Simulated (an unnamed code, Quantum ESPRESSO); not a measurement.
# BP (P6_3mc): third-order response, part 4 of 4

Aim: Raman and infrared lines of BP (P6_3mc).

Quantum ESPRESSO 8.0 development, patched; DFT LDA, scalar-relativistic, plane waves, PseudoDojo norm-conserving pseudopotentials.

So far, highest mode moved by the LO-TO term (cm⁻¹): step 9 (the LO-TO splitting (1 0 0)) 827; step 10 (q direction 0×0×1) 817; step 11 (q direction 1×1×1) 825.

### 12. The same in the unnamed code (continued)

Transverse modes. Infrared lines, with heights relative to the strongest:

```
position (cm⁻¹)  label  IR intensity ((D/Å)²/amu), degenerate modes summed, relative
            214     E2                                                           0.0
            520     B1                                                           0.0
            776     B1                                                           0.0
            781     E2                                                           0.0
            808     A1                                                            51
            819     E1                                                           100
```

Activity x (w_L - w)^4 (n + 1)/w, 532 nm, 300 K. Lines of the Raman spectrum (strongest = 100):

```
position (cm⁻¹)  label  Stokes intensity, strongest 100
            214     E2                              3.9
            520     B1                              0.0
            776     B1                              0.0
            781     E2                               38
            808     A1                              100
            819     E1                               25
```

The log warns that the force constants on this k mesh are to be taken as unconverged.

### 13. Side by side: QE PseudoDojo and the unnamed code, PseudoDojo

Worked out from the results:

```
root-mean-square difference : 0 cm⁻¹
largest difference          : 0.01 cm⁻¹
```

Frequencies side by side, by row:

```
q (reciprocal lattice)  mode  QE PseudoDojo (cm⁻¹)  unnamed, PseudoDojo (cm⁻¹)
                 0 0 0     1                     0                          0
                 0 0 0     2                     0                          0
                 0 0 0     3                     0                          0
                 0 0 0     4                 213.8                      213.8
                 0 0 0     5                 213.8                      213.8
                 0 0 0     6                 520.1                      520.1
                 0 0 0     7                   776                        776
                 0 0 0     8                   781                        781
                 0 0 0     9                   781                        781
                 0 0 0    10                 808.5                      808.5
                 0 0 0    11                 818.8                      818.8
                 0 0 0    12                 818.8                      818.8
```

The two runs side by side. Further quantities:

```
                                                                               quantity  QE PseudoDojo  unnamed, PseudoDojo
                                                                                mean ε∞          9.187               9.139
largest Born charge in size (e; the first before, the second after the charge sum rule)          0.677               0.669
                                                       summed IR intensity ((D/Å)²/amu)          7.716               7.723
                                                         summed Raman activity (Å⁴/amu)          908.6               933.4
```

At the zone centre the largest difference (acoustic modes at Γ apart) is 0.001 % of the highest mode; the summed Raman activity differs by 2.7 %.

### 14. Results

| Item | Value |
| --- | --- |
| space group after relaxation | P6_3mc |
| volume per atom | 11.3 Å³ |
| gap on the k-mesh | 0.794 eV |
| highest optical zone-centre mode (no LO-TO term) | 818.8 cm⁻¹ |
| lowest optical zone-centre mode | 213.8 cm⁻¹ |
| highest mode moved by the LO-TO term (probably not converged in the k mesh) | 826.8 cm⁻¹ |
| mean high-frequency dielectric constant (probably not converged in the k mesh) | 9.19 |
| largest Born charge in size (third of the trace) (probably not converged in the k mesh) | 0.677 e |
| mean static dielectric constant (probably not converged in the k mesh) | 9.37 |
| imaginary optical modes at the zone centre (no q mesh in this session) | none |
| largest difference from the unnamed code, PseudoDojo | 0.01 cm⁻¹ |

The largest Raman activity of BP (P6_3mc) lies at 808 cm⁻¹ and the strongest infrared line at 819 cm⁻¹ (transverse modes). At the LDA level the optical modes of BP (P6_3mc) at the zone centre (no LO-TO term) run from 214 to 819 cm⁻¹. Along the directions run, the highest mode that the macroscopic field moves lies at 827 cm⁻¹. Lattice motion raises the mean dielectric constant from 9.187 to 9.369. The Born charges miss their sum rule by 0.069 e, a sign that the k mesh or the cutoff is short for the field response. The Raman intensities rest on static tensors of the transverse modes; green light lies near or above this gap, where resonance changes them. ε∞, the Born charges and what follows from them are probably not converged in the k mesh. Of the 9 optical modes, 4 are Raman active alone, 2 are silent and 3 are both infrared and Raman active. QE PseudoDojo and the unnamed code, PseudoDojo agree to 0.01 cm⁻¹ (0.001 % of the highest mode compared) on all solved modes but the acoustic ones at Γ, without the LO-TO term. These are harmonic frequencies at zero temperature: anharmonic shifts and linewidths and thermal expansion are left out. The relaxation ran at 68 Ry, under the 76 Ry recommended for these files; the stress of so short a basis can leave the cell about one per cent too small. The unnamed code warns that the cutoff lies 11 % under the one recommended for these files; agreement at one cutoff is not convergence. The unnamed code's log warns that force constants on this k mesh are to be taken as unconverged, an error that the frequencies of both programs share. The build is a development version in which the Raman tensors of release 7.5 are mended; dynmat.x leaves out the electro-optic term of LO lines. The structure comes from a database and need not be the phase that is stable at ambient conditions.

Run time: 68 s on 8 threads of Arm Neoverse V2, shared host (unnamed code, DFPT phonons and Raman tensors, LDA, BP, 4 atoms, k-mesh 9×9×4, cutoff 925.2 eV).

[Host names and launcher messages were left out of these logs when they were recorded.]

[Logs are printed without paths, hosts, clocks, repeated set-up lines and the standing remarks that a program may print on its own settings, such as how far it seeks lower states.]

[Hosts, paths, dates, database ids (printed as entryN), source tags and the programs' standing remarks are cut or masked in the printed files.]
